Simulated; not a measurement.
# Tc of MgB2 (P6/mmm) from its phonons

Wanted: λ, ω_log and Tc of MgB2 (P6/mmm). The cell shown first is a relaxed one, from steps not shown here.

Calculated with an electronic-structure code; DFT PBE, scalar-relativistic, plane waves, PseudoDojo norm-conserving pseudopotentials, in the first sound run; inputs show where later runs differ.

**Measured values to reproduce.**

For MgB2 (sintered polycrystalline pellet, slight Mg excess), “X-ray Photoelectron Spectroscopy Studies of MgB2 for Valence State of Mg” (2004, arxiv:cond-mat/0409654) gives, by four-probe resistivity: superconducting transition temperature (Tc at zero resistance) 38.7 K.

### Step 1. The cell after earlier relaxation steps

The structure is hexagonal, space group P6/mmm (No. 191). The conventional cell has a = 3.078 Å, b = 3.078 Å, c = 3.517 Å, α = 90.00°, β = 90.00°, γ = 120.00°. Nearest to Mg lie 12 B at 2.50 Å. B has 3 B at 1.78 Å and 6 Mg at 2.50 Å nearest. Farther neighbours are not listed.

Coordinates:

```cif
data_structure
_symmetry_space_group_name_H-M 'P 1'
_symmetry_Int_Tables_number 1
_cell_length_a 3.0776
_cell_length_b 3.0776
_cell_length_c 3.5170
_cell_angle_alpha 90.000
_cell_angle_beta 90.000
_cell_angle_gamma 120.000
_cell_volume 28.85
loop_
_atom_site_label
_atom_site_type_symbol
_atom_site_fract_x
_atom_site_fract_y
_atom_site_fract_z
_atom_site_occupancy
Mg1 Mg 0.00000 0.00000 0.00000 1
B2 B 0.33333 0.66667 0.50000 1
B3 B 0.66667 0.33333 0.50000 1
```

### Step 2. Electron–phonon run: PseudoDojo files

The run that gives the couplings also evaluates McMillan's and Allen and Dynes's formulas and, where asked, the Eliashberg equations, over a range of μ*.

Contents of input.yaml:

```yaml
crystal:
  lattice:
    - [3.0776247492, 0.0, 0.0]
    - [-1.5388123746, 2.6653012161, 0.0]
    - [0.0, 0.0, 3.5169710788]
  atoms:
    - { symbol: Mg, position: [0.0, 0.0, 0.0] }
    - { symbol: B, position: [0.3333333333, 0.6666666667, 0.5] }
    - { symbol: B, position: [0.6666666667, 0.3333333333, 0.5] }
kpoints:
  mp_grid: { grid: [12, 12, 9] }
hamiltonian:
  xc: pbe
  pseudopotentials: { kind: nc, accuracy: standard }
scf:
  occupations: { method: methfessel_paxton, width: 0.2 }
output:
  eigenvalues: true
phonons:
  method: dfpt
  qmesh: [3, 3, 3]
  temperatures: { t_max: 1000, t_step: 50 }
  qpath:
    path:
      - [[0.0, 0.0, 0.0], [0.5, 0.0, 0.0], [0.33333333, 0.33333333, 0.0], [0.0, 0.0, 0.0], [0.0, 0.0, 0.5], [0.5, 0.0, 0.5], [0.33333333, 0.33333333, 0.5], [0.0, 0.0, 0.5]]
      - [[0.5, 0.0, 0.5], [0.5, 0.0, 0.0]]
    npoints: 6
  electrical_resistivity:
    mesh: [18, 18, 12]
    temperatures: [20.0, 50.0, 80.0, 100.0, 150.0, 200.0, 273.0, 300.0, 400.0, 500.0, 600.0, 800.0]
  superconductivity: { mesh: [18, 18, 12], eliashberg_equations: false }
```

Command:

```
$ dft run input.yaml --threads 16 --pin off --max-ram 92160MiB --backend cuda --events-out ev --progress --plain --runs-dir out --max-vram 78GiB
```

Numbers of over 12 decimals in the logs are rounded to 6 here.

What it wrote:

```text
Warning: phonons: the dynamical matrix that this run interpolates holds no multipole term above the dipole-dipole one, and a site of this crystal is no centre of inversion, so its interpolated transverse optical and acoustic branches and sound speeds can stay off near Gamma, and the density of states and the thermodynamics with them. What a run solves at a wave vector of phonons.qpoints, Gamma apart, where the deck admits one, is free of this, and under fd what a larger phonons.supercell samples
Engine: dft, aarch64-unknown-linux-gnu
Pseudopotentials: kind: nc
Pseudopotential: Mg, nc, valence charge 10, recommended cutoff 1142.878222 eV (normal), Mg.nc.paw (PseudoDojo's, or run here from an input of PseudoDojo's; its table is named by hamiltonian.pseudopotentials.accuracy)
Pseudopotential: B, nc, valence charge 3, recommended cutoff 1034.032677 eV (normal), B.nc.paw (PseudoDojo's, or run here from an input of PseudoDojo's; its table is named by hamiltonian.pseudopotentials.accuracy)
Functional definition: PBE
  parameter kappa = 0.804
  parameter beta = 0.066725
  exchange = pbe_x(kappa = kappa, mu = beta*pi^2/3)
  correlation = pbe_c(beta = beta)
[...]
Crystal: 3 atoms, lattice volume = 28.849 Å³
Basis set: ecut = 1142.878222 eV, 2545 PW (Γ), exchange–correlation on 72×72×80 points (8 copies of the dense FFT grid, shifted against one another)
Bands: 12, of which v1, the nominal top of the filled ones, is band 8 counted from 1 (7 counted from 0)
Symmetry: 24 space group operations
k-points: 95 of 1296
Non-local potential: Mg, projectors of the file, l = 0: 2, l = 1: 2
Non-local potential: B, projectors of the file, l = 0: 2, l = 1: 2
Initial density: superposition of atomic densities (chi_scale 0.1, normalization cell, long waves kept (reshape's long-wave potential 0.00 eV rms))
Initial wavefunctions: pseudopotential atomic-orbital guess
[...]
Functional: x = pbe(κ = 0.804, μ = 0.219515), c = pbe(β = 0.066725)
SCF iter   1: F=—  HF=-1777.769514 eV  |F-HF|=—  |Δ(HF+E_count)|=         —  Δρ=8.00e-2  dr2=3.00e0  ethr=3.10e-3  ⟨swp⟩=5.3  Hψ=6800  notcnv=0
preconditioner: auto → none  [insulator: Δε(μ)=0.265 eV  Ē_g=11.714 eV  σ=0.200 eV  W_gap=0.61  n_scr=8 (ndim 8)  ℏωp=19.6 eV  f_vac=0.000  D(μ)=0.45/eV (n_scr^D=0)  ε∞_Penn≈3.8]
SCF iter   2: F=—  HF=-1776.686350 eV  |F-HF|=—  |Δ(HF+E_count)|=    1.08e0  S|Δr|=    0.00e0  Δρ=1.81e-2  dr2=4.23e-2  ethr=3.10e-3  ⟨swp⟩=3.2  Hψ=2929  notcnv=0
[...]
SCF iter   8: F=-1776.688435 eV  HF=-1776.688435 eV  |F-HF|=0.00e0  |Δ(HF+E_count)|=   1.16e-9  S|Δr|=    0.00e0  Δρ=4.48e-8  dr2=2.23e-13  ethr=1.00e-12  ⟨swp⟩=7.6  Hψ=8150  notcnv=0
SCF 1 converged in 8 iterations: F = -1776.688435 eV  dr2 = 2.23e-13
[...]
iter 1 solved again at ethr=9.50e-8 eV; its pass at ethr=3.10e-3 eV (dr2=1.52e-5 eV) is discarded
SCF iter   1: F=—  HF=-1776.688158 eV  |F-HF|=—  |Δ(HF+E_count)|=         —  Δρ=1.06e-6  dr2=9.57e-11  ethr=9.50e-8  ⟨swp⟩=4.1  Hψ=10820  notcnv=0
eigensolver tolerance schedule: the retry pair's looser diagonalisation over-reported the residual by 158738.37 of it (diagonalisation noise at an unbounded share of the residual, at the tolerance the schedule requests for it); recorded, not acted on — ethr = c·dr2/N_el stays at c = 1.0e-1
preconditioner: auto → none  [metal: Δε(μ)=0.055 eV  Ē_g=11.215 eV  σ=0.200 eV  W_gap=0.22  n_scr=8 (ndim 8)  ℏωp=19.6 eV  f_vac=0.000  D(μ)=0.50/eV (n_scr^D=0)]
SCF iter   2: F=—  HF=-1776.688435 eV  |F-HF|=—  |Δ(HF+E_count)|=   2.77e-4  S|Δr|=    0.00e0  Δρ=7.28e-7  dr2=6.32e-11  ethr=1.00e-12  ⟨swp⟩=3.9  Hψ=2864  notcnv=0
[...]
SCF iter   4: F=-1776.688435 eV  HF=-1776.688435 eV  |F-HF|=1.59e-12  |Δ(HF+E_count)|=  1.36e-12  S|Δr|=    0.00e0  Δρ=2.65e-7  dr2=6.20e-12  ethr=1.00e-12  ⟨swp⟩=3.7  Hψ=4035  notcnv=0
SCF 2 converged in 4 iterations: F = -1776.688435 eV  dr2 = 6.20e-12
phonons: the bands overlap, so this run is a metal and interpolates without the dipole-dipole term. If the crystal is really an insulator or semiconductor, its LO-TO splitting is missing
[...]
NSCF: frozen V_eff on 95 k-points, pencils in batches of 32, up to order 48
[...]
NSCF: frozen V_eff on 95 k-points
[...]
SCF 3 converged in 8 iterations: F = -1776.688435 eV  dr2 = 2.27e-13
[...]
SCF converged after 8 iterations
[...]
mean free path at 50 K (of a tensor a third of its trace): 13416 nm by what each carries, 9530 by the Fermi surface alone
  Hall coefficient in a weak field at 50 K (a third of the trace): -7.267e-11 m³/C (how far it moves between the two finest meshes is not known); by each state's relaxation time: -9.586e-11 m³/C; by a constant relaxation time: 1.479e-11 m³/C
  mean free path at 80 K (of a tensor a third of its trace): 1368 nm by what each carries, 1068 by the Fermi surface alone
  Hall coefficient in a weak field at 80 K (a third of the trace): -1.216e-11 m³/C (how far it moves between the two finest meshes is not known); by each state's relaxation time: -1.779e-11 m³/C; by a constant relaxation time: 1.450e-11 m³/C
  mean free path at 100 K (of a tensor a third of its trace): 540 nm by what each carries, 427 by the Fermi surface alone
  Hall coefficient in a weak field at 100 K (a third of the trace): 2.772e-12 m³/C (how far it moves between the two finest meshes is not known); by each state's relaxation time: 2.110e-12 m³/C; by a constant relaxation time: 1.436e-11 m³/C
  mean free path at 150 K (of a tensor a third of its trace): 125 nm by what each carries, 97.5 by the Fermi surface alone
  Hall coefficient in a weak field at 150 K (a third of the trace): 1.632e-11 m³/C (how far it moves between the two finest meshes is not known); by each state's relaxation time: 1.935e-11 m³/C; by a constant relaxation time: 1.417e-11 m³/C
  mean free path at 200 K (of a tensor a third of its trace): 51.6 nm by what each carries, 40.2 by the Fermi surface alone
  Hall coefficient in a weak field at 200 K (a third of the trace): 1.859e-11 m³/C (how far it moves between the two finest meshes is not known); by each state's relaxation time: 2.162e-11 m³/C; by a constant relaxation time: 1.414e-11 m³/C
  mean free path at 273 K (of a tensor a third of its trace): 23.0 nm by what each carries, 18.2 by the Fermi surface alone
  Hall coefficient in a weak field at 273 K (a third of the trace): 1.635e-11 m³/C (how far it moves between the two finest meshes is not known); by each state's relaxation time: 1.928e-11 m³/C; by a constant relaxation time: 1.418e-11 m³/C
  mean free path at 300 K (of a tensor a third of its trace): 18.6 nm by what each carries, 14.8 by the Fermi surface alone
  Hall coefficient in a weak field at 300 K (a third of the trace): 1.516e-11 m³/C (how far it moves between the two finest meshes is not known); by each state's relaxation time: 1.820e-11 m³/C; by a constant relaxation time: 1.420e-11 m³/C
  mean free path at 400 K (of a tensor a third of its trace): 10.5 nm by what each carries, 8.63 by the Fermi surface alone
  Hall coefficient in a weak field at 400 K (a third of the trace): 1.151e-11 m³/C (how far it moves between the two finest meshes is not known); by each state's relaxation time: 1.510e-11 m³/C; by a constant relaxation time: 1.421e-11 m³/C
  mean free path at 500 K (of a tensor a third of its trace): 7.31 nm by what each carries, 6.10 by the Fermi surface alone
  Hall coefficient in a weak field at 500 K (a third of the trace): 9.287e-12 m³/C (how far it moves between the two finest meshes is not known); by each state's relaxation time: 1.324e-11 m³/C; by a constant relaxation time: 1.414e-11 m³/C
  mean free path at 600 K (of a tensor a third of its trace): 5.65 nm by what each carries, 4.75 by the Fermi surface alone
  Hall coefficient in a weak field at 600 K (a third of the trace): 7.936e-12 m³/C (how far it moves between the two finest meshes is not known); by each state's relaxation time: 1.203e-11 m³/C; by a constant relaxation time: 1.400e-11 m³/C
  mean free path at 800 K (of a tensor a third of its trace): 3.95 nm by what each carries, 3.33 by the Fermi surface alone
  Hall coefficient in a weak field at 800 K (a third of the trace): 6.276e-12 m³/C (how far it moves between the two finest meshes is not known); by each state's relaxation time: 1.037e-11 m³/C; by a constant relaxation time: 1.355e-11 m³/C
  the resistivity times a path that all electrons share, by the Fermi surface of the deck's mesh alone (a third of the trace): 9.243e-16 Ω·m²
  not converged in the mesh (λ; λ_tr; the resistivity at 20 K by 77.96 %; the resistivity at 50 K by 13.38 %; the resistivity at 80 K by 7.67 %; the resistivity at 100 K by 8.14 %; the resistivity at 150 K by 8.71 %; the resistivity at 200 K by 8.69 %; the resistivity at 273 K by 8.39 %; the resistivity at 300 K by 8.28 %; the resistivity at 400 K by 8.00 %; the resistivity at 500 K by 7.90 %; the resistivity at 600  [...]
  vibrations of 27 cells: unjudged by the run; compare a larger repeat
  the changes of the potential over all sites missed a rigid shift's by 0.00 % (the site terms' by 0.00 %)
  at the force constants' own smearing the fine mesh and the k-points of their solves give squared frequencies that differ by 13.6 % of the larger at the most, at (0, 0, 0)
--- Superconductivity: potentials and phonons of a 3×3×3 supercell ---
  pairing by harmonic phonons, in the closed forms alone; spin fluctuations are left out, and so is spin–orbit coupling
           mesh         λ    ħω_log (meV)  μ* declared at (meV)
       18×18×12    0.6505          59.741               65.159
          9×9×6    0.6259          60.493               65.578
  λ by the species' shares of the modes' patterns: Mg 0.0822, B 0.5683
  transition temperature on the deck's mesh (K), isotropic and anisotropic, restricted to the Fermi surface (FSR) and over the full bandwidth (FBW), and the last with the density of states resolved in a narrower window:
        μ*   McMillan   Allen–Dynes      iso. FSR      iso. FBW    aniso. FSR    aniso. FBW  narrow window
      0.08     23.801        24.606             -             -             -             -              -
      0.10     19.971        20.587             -             -             -             -              -
      0.12     16.418        16.882             -             -             -             -              -
      0.13     14.756        15.156             -             -             -             -              -
      0.14     13.174        13.518             -             -             -             -              -
      0.16     10.269        10.517             -             -             -             -              -
      0.20      5.570         5.687             -             -             -             -              -
  not judged without the Eliashberg equations: between neighbouring meshes, the two finest first, λ moves by 3.77 %
  vibrations of 27 cells: unjudged by the run; compare a larger repeat
  the changes of the potential over all sites missed a rigid shift's by 0.00 % (the site terms' by 0.00 %)
  at the force constants' own smearing the fine mesh and the k-points of their solves give squared frequencies that differ by 13.6 % of the larger at the most, at (0, 0, 0)
```

Wall time 28 s (1 × NVIDIA GB200 with 16 threads of Arm Neoverse V2, shared host); peak memory 3.3 GiB; 4.1 min of CPU time.

The column dr2 measures how far the density is from self-consistency, as an energy; F and HF (Harris–Foulkes) agree once it is small.

This step gave:

| Quantity | Value |
| --- | --- |
| volume per atom | 9.616 Å³/atom |
| metallic on mesh | yes |
| gap on the k-mesh | 0 eV |
| zero point energy | 0.2669 eV/cell |
| share of imaginary modes in the plain interpolation between solved wavevectors | 0 |
| highest frequency, solved or plainly interpolated | 816.3 cm⁻¹ |
| Debye temperature (second moment) | 960 K |
| resistivity at 300 K | 6.285 μΩ cm, mean of the axes |
| coupling constant λ | 0.6505 |
| density of states at the Fermi level | 0.3492 states/eV a spin and cell |
| log mean phonon energy ħω_log | 59.74 meV |
| transport coupling constant λ_tr | 0.5773, 0.5773, 0.4133 (xx, yy, zz) |
| Drude plasma energy | 7.167, 7.167, 6.865 eV (xx, yy, zz) |
| resistivity times mean free path | 8.508, 8.508, 10.71 × 10⁻¹⁶ Ω m² (xx, yy, zz) |
| second-moment phonon energy ħω₂ | 65.16 meV |

Transition temperatures:

```csv
μ*,McMillan Tc (K),Allen–Dynes Tc (K)
0.08,23.8,24.6
0.1,20,20.6
0.12,16.4,16.9
0.13,14.8,15.2
0.14,13.2,13.5
0.16,10.3,10.5
0.2,5.57,5.69
```

### Step 3. Electron–phonon run: finite displacements

Finite displacements in a supercell are the other road to force constants and couplings; here with the base functional.

This step: DFT PBE, scalar-relativistic, plane waves, PAW; PAW set soft_1.

Edit input.yaml of step 2 so:

```diff
@@ -2,5 +2,5 @@
   lattice:
-    - [3.0776247492, 0.0, 0.0]
-    - [-1.5388123746, 2.6653012161, 0.0]
-    - [0.0, 0.0, 3.5169710788]
+    - [3.07814045, 0.0, 0.0]
+    - [-1.539070225, 2.6657478261, 0.0]
+    - [0.0, 0.0, 3.5147603747]
   atoms:
@@ -13,3 +13,3 @@
   xc: pbe
-  pseudopotentials: { kind: nc, accuracy: standard }
+  pseudopotentials: { kind: paw, paw: { folder: soft_1 } }
 scf:
@@ -19,4 +19,4 @@
 phonons:
-  method: dfpt
-  qmesh: [3, 3, 3]
+  method: fd
+  supercell: [3, 3, 3]
   temperatures: { t_max: 1000, t_step: 50 }
```

What it wrote:

```text
[...]
Crystal: 81 atoms, lattice volume = 778.694 Å³
Basis set: ecut = 420 eV, 15299 PW (Γ), exchange–correlation on 128×128×144 points (8 copies of the dense FFT grid, shifted against one another)
Bands: 324, of which v1, the nominal top of the filled ones, is band 216 counted from 1 (215 counted from 0)
Symmetry: 648 space group operations
k-points: 8 of 48
[...]
SCF iter   1: F=—  HF=-60372.700389 eV  |F-HF|=—  |Δ(HF+E_count)|=         —  Δρ=7.00e-8  dr2=1.15e-11  ethr=1.00e-12  ⟨swp⟩=3.0  Hψ=6060  notcnv=0
[...]
SCF iter   2: F=-60372.700389 eV  HF=-60372.700389 eV  |F-HF|=7.28e-12  |Δ(HF+E_count)|=  7.28e-12  S|Δr|=    0.00e0  Δρ=2.81e-8  dr2=2.17e-12  ethr=1.00e-12  ⟨swp⟩=3.0  Hψ=5326  notcnv=0
SCF 1 converged in 2 iterations: F = -60372.700389 eV  dr2 = 2.17e-12
[...]
Crystal: 3 atoms, lattice volume = 28.841 Å³
Basis set: ecut = 420 eV, 563 PW (Γ), exchange–correlation on 48×48×48 points (8 copies of the dense FFT grid, shifted against one another)
Bands: 12, of which v1, the nominal top of the filled ones, is band 8 counted from 1 (7 counted from 0)
Symmetry: 24 space group operations
k-points: 95 of 1296
[...]
SCF iter   2: F=-2236.025940 eV  HF=-2236.025940 eV  |F-HF|=4.73e-11  |Δ(HF+E_count)|=   3.14e-5  S|Δr|=    0.00e0  Δρ=5.99e-7  dr2=1.32e-10  ethr=1.06e-12  ⟨swp⟩=6.0  Hψ=6770  notcnv=0
SCF 2 converged in 2 iterations: F = -2236.025940 eV  dr2 = 1.32e-10
[...]
SCF 3 converged in 8 iterations: F = -60372.700366 eV  dr2 = 7.95e-13
[...]
SCF 4 converged in 8 iterations: F = -60372.700344 eV  dr2 = 9.88e-13
[...]
SCF 5 converged in 8 iterations: F = -2236.025940 eV  dr2 = 9.87e-13
[...]
SCF converged after 2 iterations
[...]
vibrations of 27 cells: unjudged by the run; compare a larger repeat
[...]
--- Superconductivity: potentials and phonons of a 3×3×3 supercell ---
[...]
mesh         λ    ħω_log (meV)  μ* declared at (meV)
       18×18×12    0.6508          59.665               65.044
          9×9×6    0.6260          60.407               65.450
  λ by the species' shares of the modes' patterns: Mg 0.0821, B 0.5686
[...]
0.08     23.798        24.602             -             -             -             -              -
      0.10     19.971        20.587             -             -             -             -              -
      0.12     16.421        16.885             -             -             -             -              -
      0.13     14.759        15.160             -             -             -             -              -
      0.14     13.179        13.523             -             -             -             -              -
      0.16     10.275        10.523             -             -             -             -              -
      0.20      5.577         5.694             -             -             -             -              -
[...]
vibrations of 27 cells: unjudged by the run; compare a larger repeat
[...]
```

Wall time 28 s (1 × NVIDIA GB200 with 16 threads); peak memory 3.2 GiB.

This step gave:

```
volume per atom                                   : 9.614 Å³/atom
zero point energy                                 : 0.2665 eV/cell
highest frequency, solved or plainly interpolated : 814.2 cm⁻¹
Debye temperature (second moment)                 : 958 K
resistivity at 300 K                              : 6.323 μΩ cm, mean of the axes
coupling constant λ                               : 0.6508
density of states at the Fermi level              : 0.35 states/eV a spin and cell
log mean phonon energy ħω_log                     : 59.67 meV
transport coupling constant λ_tr                  : 0.5791, 0.5791, 0.4153 (xx, yy, zz)
Drude plasma energy                               : 7.17, 7.17, 6.863 eV (xx, yy, zz)
resistivity times mean free path                  : 8.491, 8.491, 10.7 × 10⁻¹⁶ Ω m² (xx, yy, zz)
second-moment phonon energy ħω₂                   : 65.04 meV
```

Transition temperatures:

```csv
μ*,McMillan Tc (K),Allen–Dynes Tc (K)
0.08,23.8,24.6
0.1,20,20.6
0.12,16.4,16.9
0.13,14.8,15.2
0.14,13.2,13.5
0.16,10.3,10.5
0.2,5.58,5.69
```

(Part 1 of 2 ends here.)

[Logs are printed without paths, hosts, clocks, repeated set-up lines and the standing remarks that a program may print on its own settings, such as how far it seeks lower states.]

[Hosts, paths, dates, database ids (printed as entryN), source tags and the programs' standing remarks are cut or masked in the printed files.]
